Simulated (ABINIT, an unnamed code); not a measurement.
## Er: heat capacity C_V against temperature, fitted and tested on a withheld row

System: Er, 2 Er in the cell, space group P6_3/mmc. Cell as run: a = 3.502, b = 3.502, c = 5.467 Å, angles 90.0, 90.0, 120.0°, 2 atoms.

Method: DFT PBEsol, scalar-relativistic, plane waves, PseudoDojo norm-conserving, 4f in core pseudopotentials (the lanthanide files made for PBE) (ABINIT 10.8.3). Settings shared by all rows: cutoff 22 Ha, 9×9×6 k-mesh, nonlocal form Legendre, Gaussian occupations, smearing width 0.01 Ha, 3×3×2 q-mesh, DOS mesh 15×15×8. The files freeze the 4f shell of Er into the core, so its moment is left out. The base run prints -1.2 GPa, mostly the error of a finite basis; the relaxation, with a smoothed and higher cutoff, had brought the cell to rest. These are harmonic frequencies at zero temperature: anharmonic shifts and linewidths and thermal expansion are left out. Spin-orbit coupling is left out, which can matter for the heavy elements here. The 4f electrons are frozen in the core as for a trivalent ion, in files made for PBE, so their moments and any magnetic order are left out. Electron-phonon sums were run after this but are left out, since no second program bore their λ out within 30 %; a λ that a log prints is not taken as a result. The cutoff lies under the value recommended for these files.

Harmonic thermodynamic functions per atom, summed over the density of states scaled to three modes an atom; melting is ignored.

The table, with one value held back:

```tsv
temperature (K)	heat capacity C_V (J/mol-atom/K)
0	0.00
50	16.23
100	?
200	24.22
300	24.62
400	24.76
500	24.82
600	24.86
700	24.88
800	24.90
900	24.91
1000	24.91
```

Choose a law, fit it, and give the withheld heat capacity C_V (temperature = 100 K).

**Law.** At high temperature the harmonic heat capacity approaches 3R as C_V = 3R (1 − Θ²/20T² + b/T⁴), a parabola in 1/T², with Θ the second-moment Debye temperature. Only rows above 0.85 × 3R are used. In symbols, C_V = c0 + c1 w + c2 w², w = 10⁴/T², with heat capacity C_V in J/mol-atom/K.

**Fit.** Least squares on 9 rows gives c0 = 24.9419, c1 = -2.9338 and c2 = 0.18826.

```tsv
temperature (K)	w	computed	fit	computed − fit
200	0.25	24.22	24.220	0.000
300	0.11111	24.62	24.618	0.002
400	0.0625	24.76	24.759	0.001
500	0.04	24.82	24.825	-0.005
600	0.027778	24.86	24.861	-0.001
700	0.020408	24.88	24.882	-0.002
800	0.015625	24.90	24.896	0.004
900	0.012346	24.91	24.906	0.004
1000	0.01	24.91	24.913	-0.003
```

The intercept, 24.94, stands against 3R = 24.94 J/(mol K). From the linear term, Θ = √(−20 × 10⁴ c1 / c0) = 153 K.

**Prediction.** At temperature = 100 K, w = 1, so the law predicts 22.196 J/mol-atom/K. The computed value is 22.21 J/mol-atom/K, 0.014 above the prediction (0.1 % of it). The row lies beyond the fitted rows, so this is an extrapolation. The miss is 4.8 times the rms residual of the fit, 0.003.

Measured cost of this study's runs, whether or not they are used above (ABINIT, PBEsol, Er, 2 atoms, k-mesh 9×9×6, cutoff 22 Ha), on shared hosts:

| run | q-mesh | hardware | wall time |
| --- | --- | --- | --- |
| single point | – | 4 MPI ranks of Arm Neoverse V1 | 18 s |
| phonons by linear response | 3×3×2 | 4 MPI ranks of Arm Neoverse V1 | 25 min |
| phonon density of states | 3×3×2 | 1 thread of Arm Neoverse V1 | 0.55 s |

Each time is that of one step. Some steps read the files of earlier runs, which need not all be listed here.

[Host names and launcher messages were left out of these logs when they were recorded.]

[Logs are printed without paths, hosts, clocks, repeated set-up lines and the standing remarks that a program may print on its own settings, such as how far it seeks lower states.]

[Hosts, paths, dates, database ids (printed as entryN), source tags and the programs' standing remarks are cut or masked in the printed files.]
